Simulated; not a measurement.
## Bands by layer and vacuum level of bilayer CuF2

How far below the vacuum do the levels of bilayer CuF2 lie, and where along the normal do they sit?

Program: an electronic-structure code. Level of theory: DFT, PBEsol+U, plane-wave PAW, default files, scalar-relativistic. Results are calculated unless marked as measured.

Most raw output is cut from this account.

## 1. The structure

The structure is tetragonal, space group P4/mmm (No. 123). The conventional cell has a = 3.747 Å, b = 3.747 Å, c = 3.607 Å, α = 90.00°, β = 90.00°, γ = 90.00°. Nearest to Cu lie 4 F at 1.87 Å. F has 2 Cu at 1.87 Å nearest. Farther neighbours and most contacts between anions are not listed.

## 2. The crystal that the slab is cut from

The crystal itself, as given and without relaxation, is the reference for what the surface changes.

The input, input.yaml:

```yaml
crystal:
  lattice:
    - [3.747011, 0.0, 0.0]
    - [0.0, 3.747011, 0.0]
    - [0.0, 0.0, 3.607305]
  atoms:
    - { symbol: Cu, position: [0.0, 0.0, 0.0] }
    - { symbol: F, position: [0.0, 0.5, 0.0] }
    - { symbol: F, position: [0.5, 0.0, 0.0] }
kpoints:
  mp_grid: { grid: [6, 6, 6] }
scf:
  occupations: { method: fermi_dirac, width: 0.05 }
  n_extra_bands: 4
hamiltonian:
  xc: pbesol
  pseudopotentials: { kind: paw }
  hubbard: [{ species: Cu, l: d, u_eff: 6 }]
output:
  forces: true
  stress: true
```

On the command line:

```
> dft run input.yaml --threads 4 --pin off --max-ram 8192MiB --backend cpu --events-out ev --progress --plain --runs-dir out
```

It took 1.3 s on 4 threads of Arm Neoverse V2, shared host; peak memory 0.36 GiB; 4.2 s of CPU time.

This run has no spin polarisation although its electron count is odd.

This step gave:

```
free energy             : -8186.5843 eV
energy at zero smearing : -8186.5769 eV
smearing term TS        : 0.01473 eV
Fermi energy            : 1.122 eV
symmetry operations     : 16
pressure                : -1.875 GPa
```

At -1.9 GPa the cell is away from the equilibrium volume of this level: left free, it would shrink.

## 3. Relaxation

System of this step: CuF2. The cell holds 6 atoms: 2 Cu and 4 F. Its edges and angles: a = 3.747 Å, b = 3.747 Å, c = 18.607 Å, α = 90.0°, β = 90.0°, γ = 90.0°. It derives from CuF2. How the cell was made: sheets cut from a layered crystal; 2 sheets. Regions: L1, 3 atoms (1 Cu and 2 F); L2, 3 atoms (1 Cu and 2 F). Vacuum lies along c.

The cut or typed positions aren't at rest, and spectra shift with geometry, so the relaxation comes first. A dispersion term is on, which sets the spacing of the sheets.

The input, input.yaml:

```yaml
crystal:
  lattice:
    - [3.747011, 0.0, 0.0]
    - [0.0, 3.747011, 0.0]
    - [0.0, 0.0, 18.607305]
  atoms:
    - { symbol: Cu, position: [0.0, 0.0, 0.596932495], spin: 0.6 }
    - { symbol: F, position: [0.0, 0.5, 0.596932495] }
    - { symbol: F, position: [0.5, 0.0, 0.596932495] }
    - { symbol: Cu, position: [0.0, 0.0, 0.403067505], spin: -0.6 }
    - { symbol: F, position: [0.0, 0.5, 0.403067505] }
    - { symbol: F, position: [0.5, 0.0, 0.403067505] }
magnetization:
  spin_polarized: true
kpoints:
  mp_grid: { grid: [8, 8, 1] }
scf:
  occupations: { method: fermi_dirac, width: 0.05 }
  n_extra_bands: 8
hamiltonian:
  xc: pbesol
  pseudopotentials: { kind: paw }
  dispersion: d3bj
  hubbard: [{ species: Cu, l: d, u_eff: 6 }]
output:
  forces: true
  write_potential: true
  volumetric_format: []
relax:
  f_tol: 0.03
  max_steps: 45
```

It took 37 s on 4 threads; peak memory 0.95 GiB.

The steps of the relaxation:

| step | energy less that of the first step (eV) | largest force component (eV/Å) |
| --- | --- | --- |
| 1 | 0.0000 | 0.0371 |
| 2 | -0.0011 | 0.0340 |
| 3 | -0.0015 | 0.0238 |
| 3 | -0.0015 | 0.0238 |

The atoms that moved most (Å):

| atom | dx | dy | dz | length |
| --- | --- | --- | --- | --- |
| Cu1 | 0.000 | 0.000 | -0.096 | 0.096 |
| Cu4 | 0.000 | 0.000 | 0.095 | 0.095 |
| F6 | 0.000 | 0.000 | 0.088 | 0.088 |
| F5 | 0.000 | 0.000 | 0.088 | 0.088 |
| F3 | 0.000 | 0.000 | -0.088 | 0.088 |
| F2 | 0.000 | 0.000 | -0.088 | 0.088 |

The relaxed structure:

```xyz
6
Lattice="3.7470 0.0000 0.0000 0.0000 3.7470 0.0000 0.0000 0.0000 18.6073" Properties=species:S:1:pos:R:3
Cu    0.0000    0.0000   11.0118
F     0.0000    1.8735   11.0192
F     1.8735    0.0000   11.0192
Cu    0.0000    0.0000    7.5955
F     0.0000    1.8735    7.5881
F     1.8735    0.0000    7.5881
```

This step gave:

- free energy: -16374.3525 eV
- Fermi energy: -3.304 eV
- absolute magnetization: 2.047 μB
- site moments: 0.7917, 0.08712, 0.08712, -0.7917, -0.08712, -0.08712 μB
- symmetry operations: 8
- gap on the k-mesh: 0.7534 eV
- ionisation potential, upper face: 6.789 eV
- upper vacuum level less the lowest empty level (Kohn–Sham affinity): 6.036 eV
- ionisation potential, lower face: 6.789 eV

The relaxation ends 0.2 meV an atom lower, with a largest force component of 0.024 eV/Å.

## 4. Layer-resolved bands, DOS and potential

The main run: bands along the zone's path, each state's share in the top and middle regions, the DOS and the planar potential.

The input, input.yaml:

```yaml
crystal:
  lattice:
    - [3.747011, 0.0, 0.0]
    - [0.0, 3.747011, 0.0]
    - [0.0, 0.0, 18.607305]
  atoms:
    - { symbol: Cu, position: [0.0, 0.0, 0.591799737], spin: 0.6 }
    - { symbol: F, position: [0.0, 0.5, 0.5921986972] }
    - { symbol: F, position: [0.5, 0.0, 0.5921986972] }
    - { symbol: Cu, position: [0.0, 0.0, 0.4081998417], spin: -0.6 }
    - { symbol: F, position: [0.0, 0.5, 0.4078015134] }
    - { symbol: F, position: [0.5, 0.0, 0.4078015134] }
magnetization:
  spin_polarized: true
kpoints:
  mp_grid: { grid: [10, 10, 1] }
scf:
  occupations: { method: fermi_dirac, width: 0.05 }
  n_extra_bands: 8
hamiltonian:
  xc: pbesol
  pseudopotentials: { kind: paw }
  hubbard: [{ species: Cu, l: d, u_eff: 6 }]
output:
  forces: true
  write_potential: true
  volumetric_format: []
  efg: { contact_densities: true }
  dos:
    projected: true
    de: 0.05
    e_range: [-30, 12]
    method: { smearing: { sigma: 0.15, scheme: gaussian } }
  eigenstates:
    kpoints:
      - [0.5, 0.5, 0.0]
      - [0.475, 0.475, 0.0]
      - [0.45, 0.45, 0.0]
      - [0.425, 0.425, 0.0]
      - [0.4, 0.4, 0.0]
      - [0.375, 0.375, 0.0]
      # [... 40 more points ...]
      - [0.5, 0.42857143, 0.0]
      - [0.5, 0.46428571, 0.0]
    e_range: [-8.0, 4.0]
    unfold:
      supercell_matrix: [[1, 0, 0], [0, 1, 0], [0, 0, 1]]
      layers:
        axis: 3
        edges: [0.188098, 0.451534, 0.548466, 0.549004, 0.811902]
```

It took 41 s on 4 threads; peak memory 1.2 GiB.

Numbers from this step:

| Quantity | Value |
| --- | --- |
| free energy | -16374.0213 eV |
| Fermi energy | -3.305 eV |
| site moments | 0.7917, 0.08713, 0.08713, -0.7917, -0.08713, -0.08713 μB |
| zero of energy | valence-band maximum |
| share of occupied states in no projected shell | 0.0058 of the occupied states in the window |
| ionisation potential, upper face | 6.790 eV |
| ionisation potential, lower face | 6.790 eV |

A(k,E), total, spin up over k along the path and E. Zero: valence-band maximum.

Ten even steps from '_' (0.0 eV⁻¹) to '@' (9.9 eV⁻¹), each cell a mean:
```
______________....__________________..........______________
__________________..__________......________________________
____________________..........______________________________
____________________________________________________________
......________________________________________________......
____....____________________________________________....____
====--::::::______________________________________::----====
++++++++++====--::............::::--==++++******##**++++++++
++****####%%**##%%@@@@@@@@@@@@@@##++==--::::--====++##****++
::::::::--++**++--::::::::::::::--==++++++++####**==--::::::
____________..--::::::......::::::----==++++--::____________
________________::::::......::::::::::..____________________
........::::::::::::__......__..::............::::::........
..................::--::..::----::::----::::................
______......::----==++####**++====------::------::....______
::::::::::::::--==++**##@@%%%%**==--------::::::::::::::::::
----========----==**####******##**++++++++++++--------==----
------======++****==--::--::----++**++==----====------------
::::::::::--====::....::::::....::::--==++++++++==--::::::::
::::----==--::______..______..______________..::====----::::
------::::..____....__________..__________________..--------
::::::..______....______________..____________________::::::
```
Columns: k along the path (Å⁻¹) from 0 to 2.86; rows upwards: E (eV) from -7.33 to 1.77.

A(k,E), total, spin dn over k along the path and E. Zero: valence-band maximum.

Ten even steps from '0' (0.0 eV⁻¹) to '9' (9.9 eV⁻¹), each cell a mean:
```
000000011000000000111110000000
000000000100000111000000000000
000000000011111000000000000000
000000000000000000000000000000
111000000000000000000000000111
001100000000000000000000001100
443222000000000000000000023344
555554432111111223455666765555
566778678999999975432234457665
222235653222222234555577643222
000000132221112223345532000000
000000002221112222210000000000
111122222201110121111112221111
111111111232123322332211111111
000111233457765443332333211000
222222234567988643333222222222
344444334677666765555553333433
333444566432323356543344333333
222223442112221122345555432222
223343200010001000000012443322
333221001100000100000000013333
222100011000000010000000000222
```
Columns: k along the path (Å⁻¹) from 0 to 2.86; rows upwards: E (eV) from -7.33 to 1.77.

A(k,E), top over k along the path and E. Zero: valence-band maximum.

Ten even steps from '0' (0.0 eV⁻¹) to '9' (9.6 eV⁻¹), each cell a mean:
```
000000011000000000111110000000
000000000100000111000000000000
000000000011111000000000000000
000000000000000000000000000000
211000000000000000000000000112
001100000000000000000000001100
443222000000000000000000023344
555554432111111223455666765555
566778668999999975432234456665
222235643222222234555576643222
000000132221112223345532000000
000000002221112222210000000000
111111112201110121111112111111
111111111232123322332211111111
000011233457765443332333211000
222222234567988643333222222222
334444334677666765555543333333
333344566432323356543344333333
212223442212221122345555432222
223343200010001000000012453322
333221001100000100000000013333
222100011000000010000000000222
```
Columns: k along the path (Å⁻¹) from 0 to 2.86; rows upwards: E (eV) from -7.33 to 1.77.

A(k,E), middle over k along the path and E. Zero: valence-band maximum.

Ten even steps from '0' (0.002 eV⁻¹) to '9' (0.526 eV⁻¹), each cell a mean:
```
000000000000000000111110000000
000000000000000000000000000000
000000000000000000000000000000
000000000000000000000000000000
000000000000000000000000000000
000000000000000000000000000000
111000000000000000000000011111
766543221100000112344444545667
678999778877677886543335579876
111247864334443234566678852111
000000366543334457799974100000
111000014775557765421110000111
444444443225652232233444444444
665554322443234655443322455566
222233456666664322221245432222
111111234557887543322222211111
555555433455445566666654345555
455555554210001234333333445554
222111110000000000122223222222
111111000000000000000000111111
111100000000000000000000001111
000000000000000000000000000000
```
Columns: k along the path (Å⁻¹) from 0 to 2.86; rows upwards: E (eV) from -7.33 to 1.77.

Peaks of A(k,E) at the labelled points: for each region the eleven nearest the zero at most, each over 6 % of that point's highest, and the highest may be left out; weight and spread sum the levels within three half widths or 0.3 eV, so near peaks share levels. Peaks of the spectral function, the first 40 of 93 rows:

| point | weight on | E (eV) | A (1/eV) | weight near the peak | rms spread of levels (eV) |
| --- | --- | --- | --- | --- | --- |
| M | total | -4.71 | 8.705 | 2 | 0 |
| M | total | -3.97 | 8.324 | 2 | 0 |
| M | total | -3.29 | 8.269 | 2 | 0 |
| M | total | -2.03 | 9.61 | 4 | 0.117 |
| M | total | -1.79 | 11.37 | 8 | 0.187 |
| M | total | -1.57 | 18.97 | 10 | 0.174 |
| M | total | -1.33 | 18.52 | 8 | 0.121 |
| M | total | -0.97 | 12.44 | 4 | 0.053 |
| M | total | -0.91 | 12.2 | 4 | 0.053 |
| M | total | -0.01 | 8.188 | 2 | 0 |
| M | top | -4.71 | 4.308 | 0.993 | 0 |
| M | top | -3.97 | 3.766 | 0.902 | 0 |
| M | top | -3.29 | 3.86 | 0.933 | 0 |
| M | top | -2.03 | 4.736 | 1.977 | 0.117 |
| M | top | -1.79 | 5.583 | 3.886 | 0.187 |
| M | top | -1.57 | 9.083 | 4.824 | 0.175 |
| M | top | -1.33 | 8.93 | 3.835 | 0.121 |
| M | top | -0.97 | 6.158 | 1.986 | 0.053 |
| M | top | -0.91 | 6.043 | 1.986 | 0.053 |
| M | top | -0.01 | 4.078 | 0.997 | 0 |
| M | middle | -6.59 | 0.106 | 0.022 | 0 |
| M | middle | -6.25 | 0.115 | 0.023 | 0 |
| M | middle | -5.67 | 0.613 | 0.151 | 0 |
| M | middle | -5.19 | 0.594 | 0.146 | 0 |
| M | middle | -4.71 | 0.085 | 0.013 | 0 |
| M | middle | -3.97 | 0.772 | 0.191 | 0 |
| M | middle | -3.29 | 0.532 | 0.13 | 0 |
| M | middle | -2.01 | 0.133 | 0.043 | 0.116 |
| M | middle | -1.57 | 0.775 | 0.338 | 0.14 |
| M | middle | -1.33 | 0.637 | 0.317 | 0.12 |
| M | middle | -0.99 | 0.115 | 0.026 | 0.053 |
| Γ | total | -4.75 | 14.05 | 10 | 0.089 |
| Γ | total | -4.55 | 31.33 | 14 | 0.16 |
| Γ | total | -4.29 | 20.08 | 14 | 0.18 |
| Γ | total | -4.09 | 11.52 | 6 | 0.096 |
| Γ | total | -3.25 | 8.688 | 2 | 0 |
| Γ | total | -2.77 | 8.621 | 2 | 0 |
| Γ | total | -1.97 | 11.29 | 8 | 0.11 |
| Γ | total | -1.73 | 24.86 | 12 | 0.137 |
| Γ | total | -1.61 | 21.85 | 10 | 0.083 |

The DOS has structure finer than the step of the table below, so its rows give means over 1 eV, whole bins alone (the curve runs from -23.7 to 8.80 eV). Peaks (eV: height): total -21.3: 12.9, -5.2: 12.2, -4.1: 7.49, -1.6: 15.0; F 2p -4.2: 4.68, -1.6: 13.5; Cu 3d -5.2: 10.5, -4.0: 2.75, -3.4: 2.72; Cu 4s 5.3: 0.881, 5.7: 0.848, 6.3: 1.13, 7.6: 0.681; Cu 4p* 6.6: 2.09, 7.3: 2.33, 8.0: 1.82.

* holds the states left over by the projection beside any projected weight of its own. Table of DOS by E, zero at the valence-band maximum; means over each step; values in states/eV/cell:

| E (eV) | total | F 2p | Cu 3d | Cu 4s | Cu 4p* | F 2s |
| --- | --- | --- | --- | --- | --- | --- |
| -23 | 0 | 0 | 0 | 0 | 0 | 0 |
| -22 | 1.76 | 0.00122 | 0.0425 | 0.169 | 3.1e-4 | 1.54 |
| -21 | 6.24 | 0.00783 | 0.137 | 0.130 | 0.00244 | 5.95 |
| -20 | 5.5e-4 | 0 | 2.3e-5 | 0 | 0 | 5.3e-4 |
| -19 | 0 | 0 | 0 | 0 | 0 | 0 |
| -18 | 0 | 0 | 0 | 0 | 0 | 0 |
| -17 | 0 | 0 | 0 | 0 | 0 | 0 |
| -16 | 0 | 0 | 0 | 0 | 0 | 0 |
| -15 | 0 | 0 | 0 | 0 | 0 | 0 |
| -14 | 0 | 0 | 0 | 0 | 0 | 0 |
| -13 | 0 | 0 | 0 | 0 | 0 | 0 |
| -12 | 0 | 0 | 0 | 0 | 0 | 0 |
| -11 | 0 | 0 | 0 | 0 | 0 | 0 |
| -10 | 0 | 0 | 0 | 0 | 0 | 0 |
| -9 | 0.0406 | 0.0100 | 0.0304 | 6.1e-5 | 6.7e-5 | 1.0e-4 |
| -8 | 1.36 | 0.388 | 0.931 | 0.0213 | 0.00545 | 0.0155 |
| -7 | 1.33 | 0.589 | 0.653 | 0.0610 | 0.00927 | 0.0210 |
| -6 | 6.83 | 1.70 | 5.00 | 0.0660 | 0.0290 | 0.0365 |
| -5 | 8.74 | 1.60 | 7.08 | 0.0102 | 0.0306 | 0.0270 |
| -4 | 4.88 | 2.60 | 2.01 | 0.197 | 0.0611 | 0.00764 |
| -3 | 2.92 | 1.84 | 0.907 | 0.113 | 0.0445 | 0.0152 |
| -2 | 10.8 | 9.62 | 1.04 | 0.0608 | 0.0960 | 0.0270 |
| -1 | 4.86 | 4.36 | 0.457 | 0.00601 | 0.0263 | 0.00734 |
| 0 | 0.190 | 0.142 | 0.0453 | 1.2e-4 | 0.00159 | 5.4e-4 |
| 1 | 0.540 | 0.0456 | 0.457 | 0.00799 | 0.00735 | 0.0223 |
| 2 | 0.986 | 0.174 | 0.737 | 0.0276 | 0.0140 | 0.0327 |
| 3 | 0.463 | 0.146 | 0.306 | 0.00200 | 0.00461 | 0.00440 |
| 4 | 0.253 | 0.0145 | 0.0101 | 0.182 | 0.0131 | 0.0332 |
| 5 | 0.686 | 0.0561 | 0.00974 | 0.486 | 0.0675 | 0.0669 |
| 6 | 1.71 | 0.155 | 0.0199 | 0.850 | 0.608 | 0.0736 |
| 7 | 2.61 | 0.110 | 0.0107 | 0.557 | 1.90 | 0.0338 |
| 8 | 2.18 | 0.0840 | 0.00688 | 0.435 | 1.64 | 0.0207 |

Sums over each group's atoms; a table of it gives point samples, which can step over narrow peaks. DOS of the group against E, zero at the valence-band maximum; 7 of 8 lines; values in states/eV:

| E (eV) | layer 2: F 2p | layer 1: F 2p | layer 2: Cu 3d | layer 1: Cu 3d | layer 1: Cu 4s | layer 2: Cu 4s | layer 2: F 2s |
| --- | --- | --- | --- | --- | --- | --- | --- |
| -23 | 0 | 0 | 0 | 0 | 0 | 0 | 0 |
| -22 | 9.5e-5 | 9.5e-5 | 0.00549 | 0.00548 | 0.0292 | 0.0293 | 0.206 |
| -21 | 0.00485 | 0.00485 | 0.0600 | 0.0600 | 0.0209 | 0.0208 | 3.29 |
| -20 | 0 | 0 | 0 | 0 | 0 | 0 | 0 |
| -19 | 0 | 0 | 0 | 0 | 0 | 0 | 0 |
| -18 | 0 | 0 | 0 | 0 | 0 | 0 | 0 |
| -17 | 0 | 0 | 0 | 0 | 0 | 0 | 0 |
| -16 | 0 | 0 | 0 | 0 | 0 | 0 | 0 |
| -15 | 0 | 0 | 0 | 0 | 0 | 0 | 0 |
| -14 | 0 | 0 | 0 | 0 | 0 | 0 | 0 |
| -13 | 0 | 0 | 0 | 0 | 0 | 0 | 0 |
| -12 | 0 | 0 | 0 | 0 | 0 | 0 | 0 |
| -11 | 0 | 0 | 0 | 0 | 0 | 0 | 0 |
| -10 | 0 | 0 | 0 | 0 | 0 | 0 | 0 |
| -9 | 3.6e-5 | 3.6e-5 | 1.1e-4 | 1.1e-4 | 0 | 0 | 0 |
| -8 | 0.276 | 0.276 | 0.638 | 0.638 | 0.0197 | 0.0197 | 0.00903 |
| -7 | 0.292 | 0.291 | 0.321 | 0.321 | 0.0311 | 0.0311 | 0.0136 |
| -6 | 0.971 | 0.971 | 2.37 | 2.37 | 0.0426 | 0.0426 | 0.0213 |
| -5 | 0.657 | 0.657 | 3.73 | 3.73 | 0.00582 | 0.00582 | 0.0126 |
| -4 | 1.52 | 1.52 | 1.22 | 1.22 | 0.169 | 0.169 | 0.00363 |
| -3 | 0.608 | 0.608 | 0.131 | 0.131 | 0.0151 | 0.0151 | 0.00613 |
| -2 | 5.29 | 5.29 | 0.636 | 0.636 | 0.0533 | 0.0533 | 0.0207 |
| -1 | 1.22 | 1.22 | 0.0644 | 0.0644 | 0.00117 | 0.00117 | 0.00207 |
| 0 | 0.0750 | 0.0750 | 0.0239 | 0.0239 | 3.3e-5 | 3.3e-5 | 1.6e-4 |
| 1 | 0.0166 | 0.0166 | 0.241 | 0.240 | 0.00133 | 0.00133 | 0.0114 |
| 2 | 0.0724 | 0.0724 | 0.277 | 0.277 | 0.00867 | 0.00867 | 0.0115 |
| 3 | 0.0823 | 0.0824 | 0.173 | 0.173 | 0.00133 | 0.00133 | 0.00257 |
| 4 | 0.00592 | 0.00592 | 0.00232 | 0.00232 | 0.136 | 0.136 | 0.0258 |
| 5 | 0.0177 | 0.0177 | 0.00284 | 0.00284 | 0.168 | 0.168 | 0.0232 |
| 6 | 0.0778 | 0.0778 | 0.0109 | 0.0109 | 0.392 | 0.392 | 0.0325 |
| 7 | 0.0460 | 0.0460 | 0.00463 | 0.00463 | 0.240 | 0.240 | 0.0154 |
| 8 | 0.0373 | 0.0373 | 0.00298 | 0.00298 | 0.194 | 0.194 | 0.00935 |

Simulated valence spectra by photon energy, shown to 13 eV, since a deeper line would dwarf them at some energies; the 100 % can be that line's tail at the edge; this run's widths, added to any smearing of the DOS itself: Gaussian 0.3 eV, Lorentzian 0.1 eV. The intensity by binding energy, zero at the valence-band maximum; values in % of the maximum within 13 eV:

| binding energy (eV) | 21.2 eV | 100 eV | 1486.7 eV | 2150 eV | 8047.8 eV |
| --- | --- | --- | --- | --- | --- |
| -1 | 0.360 | 0.359 | 0.207 | 0.212 | 0.284 |
| 0 | 2.21 | 2.17 | 1.20 | 1.21 | 1.41 |
| 1 | 26.5 | 21.8 | 8.72 | 8.89 | 10.8 |
| 2 | 84.5 | 72.0 | 31.6 | 32.5 | 44.8 |
| 3 | 14.5 | 15.2 | 9.45 | 9.81 | 15.7 |
| 4 | 30.2 | 40.4 | 31.3 | 32.3 | 51.4 |
| 5 | 34.1 | 82.3 | 82.2 | 82.2 | 82.2 |
| 6 | 30.1 | 60.2 | 56.9 | 57.4 | 64.5 |
| 7 | 7.47 | 11.6 | 10.2 | 10.6 | 17.2 |
| 8 | 7.61 | 14.8 | 13.9 | 14.2 | 17.5 |
| 9 | 0.339 | 0.625 | 0.584 | 0.597 | 0.770 |
| 10 | 0.139 | 0.240 | 0.227 | 0.238 | 0.369 |
| 11 | 0.0897 | 0.152 | 0.150 | 0.162 | 0.296 |
| 12 | - | 0.109 | 0.116 | 0.130 | 0.282 |

Maxima picked by a test of local sharpness, so broad peaks and shoulders can be missing; peaks within 0.45 eV of a curve's cut are left out. Valence peaks, by row:

| photon energy (eV) | binding energy (eV) | height (% of the maximum within 13 eV) | main shell | its share (%) |
| --- | --- | --- | --- | --- |
| 21.2 | 8.076 | 7.908 | F 2p | 52.15 |
| 21.2 | 5.276 | 41.44 | Cu 3d | 66.54 |
| 21.2 | 4.226 | 37.59 | F 2p | 81.05 |
| 21.2 | 3.426 | 17.47 | F 2p | 60.78 |
| 21.2 | 1.626 | 100 | F 2p | 95.82 |
| 100 | 21.28 | 38.56 | F 2s | 93.89 |
| 100 | 8.076 | 15.4 | Cu 3d | 79.74 |
| 100 | 5.276 | 100 | Cu 3d | 89.61 |
| 100 | 3.476 | 30.39 | Cu 3d | 74.25 |
| 100 | 1.626 | 84.4 | F 2p | 83.91 |
| 1487 | 21.28 | 184.2 | F 2s | 98.13 |
| 1487 | 8.076 | 14.53 | Cu 3d | 90.75 |
| 1487 | 5.276 | 100 | Cu 3d | 96.22 |
| 1487 | 4.126 | 32.89 | Cu 3d | 77.47 |
| 1487 | 3.476 | 27.71 | Cu 3d | 87.43 |
| 1487 | 1.626 | 35.7 | F 2p | 57.89 |
| 2150 | 21.28 | 265.1 | F 2s | 98.37 |
| 2150 | 8.076 | 14.74 | Cu 3d | 89.05 |
| 2150 | 5.276 | 100 | Cu 3d | 95.79 |
| 2150 | 4.126 | 33.81 | Cu 3d | 75.03 |
| 2150 | 3.476 | 28.59 | Cu 3d | 84.36 |
| 2150 | 1.626 | 36.32 | F 2p | 57.99 |
| 8048 | 21.28 | 1147 | F 2s | 98.03 |
| 8048 | 8.076 | 18.03 | Cu 3d | 68.93 |
| 8048 | 5.276 | 100 | Cu 3d | 90.68 |
| 8048 | 4.076 | 52.63 | Cu 3d | 46.04 |
| 8048 | 3.476 | 46.15 | Cu 3d | 49.48 |
| 8048 | 1.926 | 45.73 | F 2p | 48.45 |

(Continued in part 2 of 2.)

[Logs are printed without paths, hosts, clocks, repeated set-up lines and the standing remarks that a program may print on its own settings, such as how far it seeks lower states.]

[Hosts, paths, dates, database ids (printed as entryN), source tags and the programs' standing remarks are cut or masked in the printed files.]

[Maps of the electrostatic potential energy from the program leave out the sawtooth potential of an applied field or a dipole correction, so their vacuum need not be flat; work functions include it.]
